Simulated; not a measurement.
# Magnetic state of GdBi from several starts

Wanted: the moments of GdBi and the energy of each order that was tried.

Program: an electronic-structure code. Level of theory: PBEsol with U = 6 eV on Gd f; plane-wave spin-polarised DFT, collinear, default PAW files, self-consistent single point. Results are calculated unless marked as measured.

In doubt: couplings from runs with rigid moments are approximate, which bears on exchange couplings and what follows from them.

## Step 1: The structure

Symmetry: Fm-3m, No. 225, cubic system. Conventional cell: a = 6.388 Å, b = 6.388 Å, c = 6.388 Å, α = 90.00°, β = 90.00°, γ = 90.00°. Gd has 6 Bi at 3.19 Å nearest. Nearest to Bi lie 6 Gd at 3.19 Å. Farther neighbours are not listed.

## Step 2: Run 1 (ferro +)

The first start has every moment pointing the same way.

input.yaml

```yaml
crystal:
  lattice:
    - [0.0, 3.1941487437, 3.1941487437]
    - [3.1941487437, 0.0, 3.1941487437]
    - [3.1941487437, 3.1941487437, 0.0]
  atoms:
    - { symbol: Gd, position: [0.0, 0.0, 0.0], spin: 7.0 }
    - { symbol: Bi, position: [0.5, 0.5, 0.5] }
magnetization:
  spin_polarized: true
kpoints:
  mp_grid: { grid: [12, 12, 12] }
hamiltonian:
  xc: pbesol
  hubbard:
    sites: [{ species: Gd, l: f, u_eff: 6.0 }]
    projectors: ortho-atomic
scf:
  occupations: { method: fermi_dirac, width: 0.1 }
  lower_state_search: "off"
checkpoint:
  write: ground.run
  compress: false
  write_wavefunctions: false
  write_every: 100000
output:
  write_density: true
  write_potential: true
  elf: true
  volumetric_format: npy
```

Started as:

```sh
$ dft run input.yaml --threads 4 --pin off --max-ram 8192MiB --backend cpu --events-out ev --progress --plain --runs-dir out
```

Numbers of over 12 decimals in the logs are rounded to 6 here.

Output:

```text
Engine: dft, aarch64-unknown-linux-gnu
Pseudopotentials: kind: paw
Pseudopotential: Gd, paw, valence charge 18, recommended cutoff 420 eV (normal), Gd.paw
Pseudopotential: Bi, paw, valence charge 15, recommended cutoff 420 eV (normal), Bi.paw
Functional definition: PBEsol
  exchange = pbesol_x
  correlation = pbesol_c
Crystal: 2 atoms, lattice volume = 65.177 Å³
Basis set: ecut = 420 eV, 1243 PW (Γ)
Bands: 24, of which v1, the nominal top of the filled ones, is band 17 counted from 1 (16 counted from 0)
Symmetry: 48 space group operations
Space group: Fm-3m (ITA 225), of the structure as read, at distance tolerance 4.0e-5 Å
Magnetic group: BNS 225.116 (UNI 1618), of the structure as read, at distance tolerance 4.0e-5 Å
k-points: 72 of 1728
Non-local potential: Gd, projectors of the file, l = 0: 3, l = 1: 2, l = 2: 2, l = 3: 3
Non-local potential: Bi, projectors of the file, l = 0: 2, l = 1: 2, l = 2: 2, l = 3: 2
PAW form: soft (Blöchl's): semilocal exchange-correlation on the pseudo side does not see the compensation charge
PAW frozen core: Gd, regenerated for the run's functional, and the local potential with it (the file was generated under x = pbe(κ = 0.804, μ = 0.219515), c = pbe(β = 0.066725))
PAW frozen core: Bi, regenerated for the run's functional, and the local potential with it (the file was generated under x = pbe(κ = 0.804, μ = 0.219515), c = pbe(β = 0.066725))
PAW one-centre angular grid: Gd, 590 points (default); XC on 64 Gauss nodes
PAW one-centre angular grid: Bi, 590 points (default); XC on 64 Gauss nodes
Initial density: superposition of atomic densities (chi_scale 0.1, normalization cell, long waves kept (reshape's long-wave potential 0.00 eV rms))
Starting moments: Σ|m| = 7 μB on 1 of 2 sites
Initial wavefunctions: pseudopotential atomic-orbital guess
Functional: x = pbesol(κ = 0.804, μ = 0.123457), c = pbesol(β = 0.046)
SCF iter   1: F=—  HF=-21468.781804 eV  |F-HF|=—  |Δ(HF+E_count)|=         —  Δρ=2.05e-1 (↑1.81e-1 ↓2.05e-1)  dr2=1.02e0  dr2_m=2.21e1  M=7.207 μB ∫|m|=7.496 μB  β_m=1.00  ethr=3.10e-3  ⟨swp⟩=5.0  Hψ=13083  notcnv=0
preconditioner: auto → Kerker (q_TF=auto, 2.436 Å⁻¹)  [metal: Δε(μ)=0.031 eV  Ē_g=15.469 eV  σ=0.100 eV  W_gap=0.08  n_scr=14 (ndim 8)  ℏωp=25.6 eV  f_vac=0.000  D(μ)=0.73/eV (n_scr^D=0)]
spin=Collinear: Kerker preconditioning applied to the charge; magnetization (m = ρ↑ − ρ↓) channel mixes plain (no charge-response kernel on spin).
SCF iter   2: F=—  HF=-21465.167494 eV  |F-HF|=—  |Δ(HF+E_count)|=    3.61e0  Δρ=2.43e-2 (↑1.34e-2 ↓2.43e-2)  dr2=5.08e-1  dr2_m=1.04e-1  M=7.056 μB ∫|m|=7.311 μB  β_m=0.30  ethr=3.10e-3  ⟨swp⟩=2.0  Hψ=8065  notcnv=0
SCF iter   3: F=—  HF=-21468.748503 eV  |F-HF|=—  |Δ(HF+E_count)|=    3.58e0  Δρ=1.30e-2 (↑1.30e-2 ↓1.20e-2)  dr2=1.09e-2  dr2_m=8.84e-2  M=7.041 μB ∫|m|=7.278 μB  β_m=0.30  ethr=1.54e-3  ⟨swp⟩=2.3  Hψ=7544  notcnv=0
SCF iter   4: F=—  HF=-21470.254364 eV  |F-HF|=—  |Δ(HF+E_count)|=    1.51e0  Δρ=7.78e-3 (↑7.53e-3 ↓7.78e-3)  dr2=5.47e-3  dr2_m=3.31e-2  M=7.040 μB ∫|m|=7.264 μB  β_m=0.30  ethr=3.31e-5  ⟨swp⟩=2.5  Hψ=7175  notcnv=0
SCF iter   5: F=—  HF=-21470.971582 eV  |F-HF|=—  |Δ(HF+E_count)|=   7.17e-1  Δρ=4.95e-3 (↑4.63e-3 ↓4.95e-3)  dr2=2.07e-3  dr2_m=1.34e-2  M=7.038 μB ∫|m|=7.253 μB  β_m=0.30  ethr=1.66e-5  ⟨swp⟩=2.5  Hψ=6979  notcnv=0
SCF iter   6: F=—  HF=-21471.317114 eV  |F-HF|=—  |Δ(HF+E_count)|=   3.46e-1  Δρ=4.16e-3 (↑4.16e-3 ↓2.65e-3)  dr2=9.94e-4  dr2_m=6.86e-3  M=7.037 μB ∫|m|=7.246 μB  β_m=0.30  ethr=6.27e-6  ⟨swp⟩=2.1  Hψ=5881  notcnv=0
SCF iter   7: F=—  HF=-21471.488155 eV  |F-HF|=—  |Δ(HF+E_count)|=   1.71e-1  Δρ=2.89e-3 (↑2.89e-3 ↓1.67e-3)  dr2=6.62e-4  dr2_m=3.04e-3  M=7.036 μB ∫|m|=7.239 μB  β_m=0.30  ethr=3.01e-6  ⟨swp⟩=2.1  Hψ=7031  notcnv=0
SCF iter   8: F=—  HF=-21471.574572 eV  |F-HF|=—  |Δ(HF+E_count)|=   8.64e-2  Δρ=1.84e-3 (↑1.07e-3 ↓1.84e-3)  dr2=2.05e-3  dr2_m=7.34e-4  M=7.036 μB ∫|m|=7.233 μB  β_m=0.30  ethr=2.00e-6  ⟨swp⟩=3.0  Hψ=7591  notcnv=0
SCF iter   9: F=—  HF=-21471.612619 eV  |F-HF|=—  |Δ(HF+E_count)|=   3.80e-2  Δρ=1.05e-3 (↑1.05e-3 ↓9.53e-4)  dr2=2.21e-5  dr2_m=5.95e-4  M=7.035 μB ∫|m|=7.231 μB  β_m=0.30  ethr=2.00e-6  ⟨swp⟩=2.4  Hψ=7218  notcnv=0
SCF iter  10: F=—  HF=-21471.633623 eV  |F-HF|=—  |Δ(HF+E_count)|=   2.10e-2  Δρ=7.33e-4 (↑5.58e-4 ↓7.33e-4)  dr2=3.67e-5  dr2_m=2.38e-4  M=7.035 μB ∫|m|=7.228 μB  β_m=0.30  ethr=6.69e-8  ⟨swp⟩=2.7  Hψ=6868  notcnv=0
Mixer restart at iter 10: flushing history
spin-set hold released at iteration 10 (site moments contracting): the magnetisation degrees of freedom join the quasi-Newton model from the next iteration; the mixer history was flushed
SCF iter  11: F=—  HF=-21471.644061 eV  |F-HF|=—  |Δ(HF+E_count)|=   1.04e-2  Δρ=4.96e-4 (↑4.22e-4 ↓4.96e-4)  dr2=3.71e-6  dr2_m=1.24e-4  M=7.035 μB ∫|m|=7.226 μB  β_m=0.65  ethr=6.69e-8  ⟨swp⟩=2.1  Hψ=5867  notcnv=0
SCF iter  12: F=—  HF=-21471.654668 eV  |F-HF|=—  |Δ(HF+E_count)|=   1.06e-2  Δρ=3.35e-4 (↑3.35e-4 ↓4.15e-5)  dr2=5.20e-5  dr2_m=2.05e-5  M=7.034 μB ∫|m|=7.220 μB  β_m=0.58  ethr=1.12e-8  ⟨swp⟩=3.1  Hψ=8926  notcnv=0
SCF iter  13: F=—  HF=-21471.654625 eV  |F-HF|=—  |Δ(HF+E_count)|=   4.33e-5  Δρ=8.76e-5 (↑8.76e-5 ↓5.56e-5)  dr2=1.19e-6  dr2_m=2.96e-6  M=7.034 μB ∫|m|=7.220 μB  β_m=0.75  ethr=1.12e-8  ⟨swp⟩=2.7  Hψ=6444  notcnv=0
SCF iter  14: F=—  HF=-21471.654627 eV  |F-HF|=—  |Δ(HF+E_count)|=   2.19e-6  Δρ=3.25e-5 (↑3.25e-5 ↓1.48e-5)  dr2=4.92e-7  dr2_m=2.83e-7  M=7.035 μB ∫|m|=7.220 μB  β_m=0.87  ethr=3.60e-9  ⟨swp⟩=2.0  Hψ=5827  notcnv=0
iter 15 met the thresholds in force, and the SCF goes on: an eigenvalue changes by 1.01 meV, over its tolerance of 0.50 meV (output.eigenvalues, Limitations)
SCF iter  15: F=-21471.654627 eV  HF=-21471.654627 eV  |F-HF|=1.15e-8  |Δ(HF+E_count)|=   1.52e-8  Δρ=2.83e-6 (↑2.57e-6 ↓2.83e-6)  dr2=2.26e-8  dr2_m=1.84e-9  M=7.035 μB ∫|m|=7.220 μB  β_m=0.94  ethr=3.03e-10  ⟨swp⟩=2.4  Hψ=13013  notcnv=0
SCF iter  16: F=-21471.654627 eV  HF=-21471.654627 eV  |F-HF|=4.73e-10  |Δ(HF+E_count)|=   4.30e-9  Δρ=9.44e-7 (↑5.26e-7 ↓9.44e-7)  dr2=1.66e-9  dr2_m=9.06e-11  M=7.035 μB ∫|m|=7.220 μB  ethr=6.86e-11  ⟨swp⟩=1.0  Hψ=9897  notcnv=0
SCF 1 converged in 16 iterations: F = -21471.654627 eV  dr2 = 1.66e-9
  greatest PAW one-centre occupation: 0.998 electrons in one spin orbital (limit 2), on the Gd atom at site 0 (counted from 0), in its partial waves of l = 0
SCF converged after 16 iterations
an eigenvalue changed by more than its tolerance at an iteration that met the thresholds in force, so the SCF went on 1 time: the last check found none over its tolerance
Magnetization: 7.0345 μB (20.0173 up, 12.9827 down)
Absolute magnetization: 7.2212 μB (∫|ρ↑−ρ↓|, with the PAW one-centre terms)
Spin contamination: 0.0199 ħ² per cell (⟨S²⟩ above its minimum at these occupations)
Per-site moments (μB) at R_I (Å): [(7.068324, 1.317586), (-0.072863, 1.317586)]
Free energy (F): -21471.654627 eV
Harris-Foulkes:  -21471.654627 eV  (|F-HF|=4.73e-10)
Internal energy: -21471.643793 eV  (E = F + TS)
E sigma→0 (E₀):  -21471.649210 eV
Entropy (-TS):   -0.010834 eV (-5.417 meV/atom)
Fermi energy:    11.359427 eV
--- Per-component energies (eV) ---
  E_band       = -158.986923
  E_kinetic    = 708.288110
  E_local      = -3675.954306  (includes V_loc(G=0)·N_el)
  E_nonlocal   = 847.470160
  E_hartree    = 1385.038000
  E_xc         = -381.883172
  E_vxc        = -396.750535  (∫ρ·V_xc dr)
  E_hubbard    = 0.092068  (on-site DFT+U / exact-exchange correction)
  E_vhub       = -20.865801  (the Hubbard potential's part of the band-sum identity)
  E_paw        = -16855.393045  (= ΣΔE_a)
  E_vpaw       = -391.251267  (= ΣTr[D̂ρ^β])
  E_aug_tail   = -0.000472  (compensation charges beyond the density's cutoff)
  E_ewald      = -3500.052059
  E_core_change = 0.750923  (= ΣΔE_core)
  E_smearing   = -0.010834  (= −TS)
  E_closure    = 0.000000  (closes the sum)
  Σ components = -21471.654627   (vs F -21471.654627, Δ=0.00e0)
--- Band table (eV; the first three rows and the last of 144) ---
  k-point 0 ↑: bands = [... 13 lower, 2.6295, 2.6613, 2.6613, 2.6613, 12.0873, 12.0873, 12.0873, 12.2792, ... 3 higher]
  k-point 1 ↑: bands = [... 13 lower, 2.6307, 2.6601, 2.6601, 2.6614, 11.1453, 11.5462, 11.5462, 12.2567, ... 3 higher]
  k-point 2 ↑: bands = [... 13 lower, 2.6415, 2.6569, 2.6569, 2.6616, 9.9401, 10.8277, 10.8277, 12.4518, ... 3 higher]
  k-point 71 ↓: bands = [... 13 lower, 13.5248, 13.5248, 13.8540, 13.8540, 13.8702, 13.9067, 13.9128, 14.2675, ... 3 higher]
Occupation matrices written to <dir>
```

It took 7.2 s on 4 threads of Arm Neoverse V1, shared host; peak memory 0.52 GiB; 27 s of CPU time.

Site moment by atom:

| atom | site moment (μB) |
| --- | --- |
| Gd1 | 7.07 |
| Bi2 | -0.07 |

The run ends ferromagnetic, with moments up to 7.07 μB.

Spin density in the ac plane of the conventional cell at fractional y = 0.000, with atoms of Gd and Bi within 0.2 Å of it.

Values in units of 1e0 e/Å³, 10 rows by 16 columns, each cell a mean:
```
6.3 2.0 0.1 0.0 0.0 0.0 0.0 0.0 0.0 0.0 0.0 0.0 0.0 0.0 0.8 4.6
0.2 0.1 0.0 0.0 0.0 0.0 0.0 0.0 0.0 0.0 0.0 0.0 0.0 0.0 0.0 0.1
0.0 0.0 0.0 0.0 0.0 0.0 0.0 0.0 0.0 0.0 0.0 0.0 0.0 0.0 0.0 0.0
0.0 0.0 0.0 0.0 0.0 0.0 0.1 0.4 0.6 0.2 0.0 0.0 0.0 0.0 0.0 0.0
0.0 0.0 0.0 0.0 0.0 0.1 1.2 6.9 9.5 3.0 0.2 0.0 0.0 0.0 0.0 0.0
0.0 0.0 0.0 0.0 0.0 0.0 0.8 4.6 6.3 2.0 0.1 0.0 0.0 0.0 0.0 0.0
0.0 0.0 0.0 0.0 0.0 0.0 0.0 0.1 0.2 0.1 0.0 0.0 0.0 0.0 0.0 0.0
0.0 0.0 0.0 0.0 0.0 0.0 0.0 0.0 0.0 0.0 0.0 0.0 0.0 0.0 0.0 0.0
0.6 0.2 0.0 0.0 0.0 0.0 0.0 0.0 0.0 0.0 0.0 0.0 0.0 0.0 0.1 0.4
9.5 3.0 0.2 0.0 0.0 0.0 0.0 0.0 0.0 0.0 0.0 0.0 0.0 0.1 1.2 6.9
```
Columns run along a (6.4 Å), rows up along c (6.4 Å), edges of the conventional cell, whose origin can differ from the input's. Atoms in or near the plane, at fractional coordinates: Gd at (0.00, 0.00), Gd at (0.50, 0.50), Bi at (0.50, 0.00), Bi at (0.00, 0.50).

Valence density in the ac plane of the conventional cell at fractional y = 0.000, with atoms of Gd and Bi within 0.2 Å of it. It is the smooth field of the valence electrons, not physical close to the nuclei.

Values in e/Å³, 10 rows by 16 columns, each cell a mean:
```
 8  4  1  0  0  0  2  5  5  3  1  0  0  0  2  7
 1  0  0  0  0  0  0  1  1  1  0  0  0  0  0  1
 0  0  0  0  0  0  0  0  0  0  0  0  0  0  0  0
 2  1  0  0  0  0  1  2  2  1  0  0  0  0  1  1
 6  4  1  0  0  1  3  9 10  5  1  0  0  1  2  6
 5  3  1  0  0  0  2  7  8  4  1  0  0  0  2  5
 1  1  0  0  0  0  0  1  1  0  0  0  0  0  0  1
 0  0  0  0  0  0  0  0  0  0  0  0  0  0  0  0
 2  1  0  0  0  0  1  1  2  1  0  0  0  0  1  2
10  5  1  0  0  1  2  6  6  4  1  0  0  1  3  9
```
Columns run along a (6.4 Å), rows up along c (6.4 Å), edges of the conventional cell, whose origin can differ from the input's. Atoms in or near the plane, at fractional coordinates: Gd at (0.00, 0.00), Gd at (0.50, 0.50), Bi at (0.50, 0.00), Bi at (0.00, 0.50).

ELF in the ac plane of the conventional cell at fractional y = 0.000, with atoms of Gd and Bi within 0.2 Å of it. It is the smooth field of the valence electrons, not physical close to the nuclei.

Ten even steps from '0' (0.10) to '9' (0.82), each cell a mean:
```
698225420014541598
995025542234541279
641025554455530025
110013555555420011
444321222222112344
555530002320014555
445540158863025544
024541499996225531
004541696398325420
014541598698225420
234541279995025542
455530025641025554
555420011110013555
222112344444321222
320014555555530002
863025544445540158
996225531024541499
398325420004541696
```
Columns run along a (6.4 Å), rows up along c (6.4 Å), edges of the conventional cell, whose origin can differ from the input's. Atoms in or near the plane, at fractional coordinates: Gd at (0.00, 0.00), Gd at (0.50, 0.50), Bi at (0.50, 0.00), Bi at (0.00, 0.50).

## Step 3: Order 2, typed as antiferro q=(0,1/2,1/2) +−

Wavevectors q are in fractions of the reciprocal vectors of the first cell as typed.

Now an order with opposed moments, at the same cutoff and smearing.

The cell is doubled to 4 atoms to hold this order.

input.yaml, the sections that differ from step 2:

```yaml
crystal:
  lattice:
    - [0.0, 3.1941487437, 3.1941487437]
    - [6.3882974874, 0.0, 6.3882974874]
    - [6.3882974874, 3.1941487437, 3.1941487437]
  atoms:
    - { symbol: Gd, position: [0.0, 0.0, 0.0], spin: 7.0 }
    - { symbol: Gd, position: [0.0, 0.5, 0.0], spin: -7.0 }
    - { symbol: Bi, position: [0.5, 0.0, 0.5] }
    - { symbol: Bi, position: [0.5, 0.5, 0.5] }
kpoints:
  mp_grid: { grid: [12, 6, 12] }
# magnetization, hamiltonian, scf, checkpoint: as in step 2
# output: removed
```

Output:

```text
[...]
Crystal: 4 atoms, lattice volume = 130.354 Å³
Basis set: ecut = 420 eV, 2509 PW (Γ)
Bands: 48, of which v1, the nominal top of the filled ones, is band 33 counted from 1 (32 counted from 0)
Symmetry: 16 space group operations
[...]
k-points: 100 of 864
[...]
Starting moments: Σ|m| = 14 μB on 2 of 4 sites
Starting magnetic order: antiferromagnet; a translation exchanges its spin sublattices: spin-degenerate at every k-point
[...]
SCF iter   1: F=—  HF=-42937.836930 eV  |F-HF|=—  |Δ(HF+E_count)|=         —  Δρ=1.94e-1 (↑1.94e-1 ↓1.94e-1)  dr2=2.16e0  dr2_m=4.44e1  M=0.000 μB ∫|m|=15.254 μB  β_m=1.00  ethr=3.10e-3  ⟨swp⟩=6.2  Hψ=17374  notcnv=0
[...]
SCF iter  14: F=-42943.322002 eV  HF=-42943.322002 eV  |F-HF|=4.88e-8  |Δ(HF+E_count)|=   1.08e-7  Δρ=4.75e-6 (↑4.75e-6 ↓4.75e-6)  dr2=6.01e-8  dr2_m=7.81e-9  M=0.000 μB ∫|m|=14.480 μB  ethr=1.52e-10  ⟨swp⟩=2.0  Hψ=14541  notcnv=0
SCF 1 converged in 14 iterations: F = -42943.322002 eV  dr2 = 6.01e-8
[...]
SCF converged after 14 iterations
Magnetization: 0.0000 μB (33.0000 up, 33.0000 down)
Absolute magnetization: 14.4817 μB (∫|ρ↑−ρ↓|, with the PAW one-centre terms)
[...]
Per-site moments (μB) at R_I (Å): [(7.096650, 1.317586), (-7.096650, 1.317586), (0.029330, 1.317586), (-0.029330, 1.317586)]
Free energy (F): -42943.322002 eV
[...]
Internal energy: -42943.300357 eV  (E = F + TS)
E sigma→0 (E₀):  -42943.311179 eV
Entropy (-TS):   -0.021646 eV (-5.411 meV/atom)
Fermi energy:    11.362692 eV
[...]
Occupation matrices written to <dir>
```

Run time: 15 s. Hardware: 4 threads; peak memory 1.2 GiB.

Site moment by atom:

| atom | site moment (μB) |
| --- | --- |
| Gd1 | 7.10 |
| Gd2 | -7.10 |
| Bi3 | 0.03 |
| Bi4 | -0.03 |

The run ends antiferromagnetic, with moments up to 7.10 μB, 3.19 meV an atom below the first run in free energy.

## Step 4: Start 3: antiferro q=(0,0,1/2) +−

The density is converged from the given moments; the state reached depends on that start.

The cell is doubled to 4 atoms to hold this order.

This run holds the same structure in another cell (b 9.034 → 4.517 Å, c 7.824 → 9.034 Å, α 30.0 → 60.0°, β 54.7 → 60.0°).

input.yaml, the sections that differ from step 3:

```yaml
crystal:
  lattice:
    - [0.0, 3.1941487437, 3.1941487437]
    - [3.1941487437, 0.0, 3.1941487437]
    - [6.3882974874, 6.3882974874, 0.0]
  atoms:
    - { symbol: Gd, position: [0.0, 0.0, 0.0], spin: 7.0 }
    - { symbol: Gd, position: [0.0, 0.0, 0.5], spin: -7.0 }
    - { symbol: Bi, position: [0.5, 0.5, 0.25] }
    - { symbol: Bi, position: [0.5, 0.5, 0.75] }
kpoints:
  mp_grid: { grid: [12, 12, 6] }
# magnetization, hamiltonian, scf, checkpoint: as in step 3
```

Output:

```text
[...]
Crystal: 4 atoms, lattice volume = 130.354 Å³
Basis set: ecut = 420 eV, 2503 PW (Γ)
Bands: 48, of which v1, the nominal top of the filled ones, is band 33 counted from 1 (32 counted from 0)
Symmetry: 12 space group operations
[...]
k-points: 98 of 864
[...]
Starting moments: Σ|m| = 14 μB on 2 of 4 sites
[...]
Per-site moments (μB) at R_I (Å): [(7.125338, 1.317586), (-7.125338, 1.317586), (-1.1177400853933147e-16, 1.317586), (9.56518923842346e-17, 1.317586)]
Free energy (F): -42943.338112 eV
[...]
Internal energy: -42943.316107 eV  (E = F + TS)
E sigma→0 (E₀):  -42943.327110 eV
Entropy (-TS):   -0.022005 eV (-5.501 meV/atom)
Fermi energy:    11.368643 eV
[...]
Occupation matrices written to <dir>
[key lines of the parts left out:]
SCF converged after 15 iterations
Magnetization: 0.0000 μB (33.0000 up, 33.0000 down)
```

The job ended after 17 s (4 threads; peak memory 1.2 GiB).

Site moment by atom:

| atom | site moment (μB) |
| --- | --- |
| Gd1 | 7.13 |
| Gd2 | -7.13 |
| Bi3 | 0.00 |
| Bi4 | 0.00 |

The run ends antiferromagnetic, with moments up to 7.13 μB, 7.21 meV an atom below the first run in free energy.

## Step 5: Energies of the orders

Lowest of the starts tried; no proof of the ground state. Ranking, by row:

| typed order | final state | order kept | energy over the lowest (meV an atom) | energy (meV a magnetic atom) | largest moment (μB) | net moment (μB a cell) | atoms |
| --- | --- | --- | --- | --- | --- | --- | --- |
| antiferro q=(0,0,1/2) +- | antiferromagnetic | yes | 0 | 0 | 7.125 | 0 | 4 |
| antiferro q=(0,1/2,1/2) +- | antiferromagnetic | yes | 4.028 | 8.055 | 7.097 | 0 | 4 |
| ferro + | ferromagnetic | yes | 7.215 | 14.43 | 7.068 | 7.035 | 2 |

## Step 6: Do the couplings give these energies?

Couplings from a run on the lowest state (rigid moments), the nearest shells, then any above a tenth of the largest J:

| pair | distance (Å) | mean J (meV) | range within the shell (meV) |
| --- | --- | --- | --- |
| Gd–Gd | 4.52 | -0.302 | 0.040 |
| Gd–Gd | 6.39 | -0.772 | 0 |
| Gd–Gd | 7.82 | -0.0462 | 0 |
| Gd–Gd | 9.03 | -0.00936 | 0 |
| Gd–Gd | 10.10 | -0.0470 | 0 |

With E = −Σ J e·e over ordered pairs, summed pair by pair out to 11.06 Å, the orders cost (meV a magnetic atom):

| typed order | self-consistent | from the couplings |
| --- | --- | --- |
| antiferro q=(0,0,1/2) +- | 0.0 | 0.0 |
| antiferro q=(0,1/2,1/2) +- | 8.1 | 7.5 |
| ferro + | 14.4 | 15.3 |

## Step 7: Results

- lowest state found: antiferromagnetic (typed antiferro q=(0,0,1/2) +−)
- largest site moment in that state: 7.13 μB
- net moment a cell in that state: 0 μB
- next state: antiferromagnetic, 8.06 meV a magnetic atom higher

What this shows: Of the runs that finished, the antiferromagnetic state from the start «antiferro q=(0,0,1/2) +−» lies lowest, with moments up to 7.13 μB, 8.1 meV a magnetic atom below the next, another antiferromagnetic state. The moments on Gd change by no more than 1 % between the orders, so they keep their size. The couplings rank the orders as the self-consistent runs do; the largest miss is 0.886 meV, on an order at 14.4 meV.

Caveats: Only free energies at a smearing of 0.1 eV are compared; with states at the Fermi level the differences shift at zero width. Only 3 distinct collinear end states were compared; further patterns, canted and longer-period orders are not in the ranking. The cell is a computed entry of a database, at its computed volume; whether it is the phase that this substance takes at low temperature was not checked, so the results belong to this structure alone. The program's own search for lower states was off in the run that this rests on. The 4f shell is half filled, so it carries no orbital moment to first order.

[Logs and program files are shortened in this print: banners, set-up blocks, solver, clock and traceback lines can be left out without a mark of their own.]

[Logs are printed without paths, hosts, clocks, repeated set-up lines and the standing remarks that a program may print on its own settings, such as how far it seeks lower states.]

[Hosts, paths, dates, database ids (printed as entryN), source tags and the programs' standing remarks are cut or masked in the printed files.]

[Where a cell is said to come from a database of computed structures, the database is the Materials Project.]
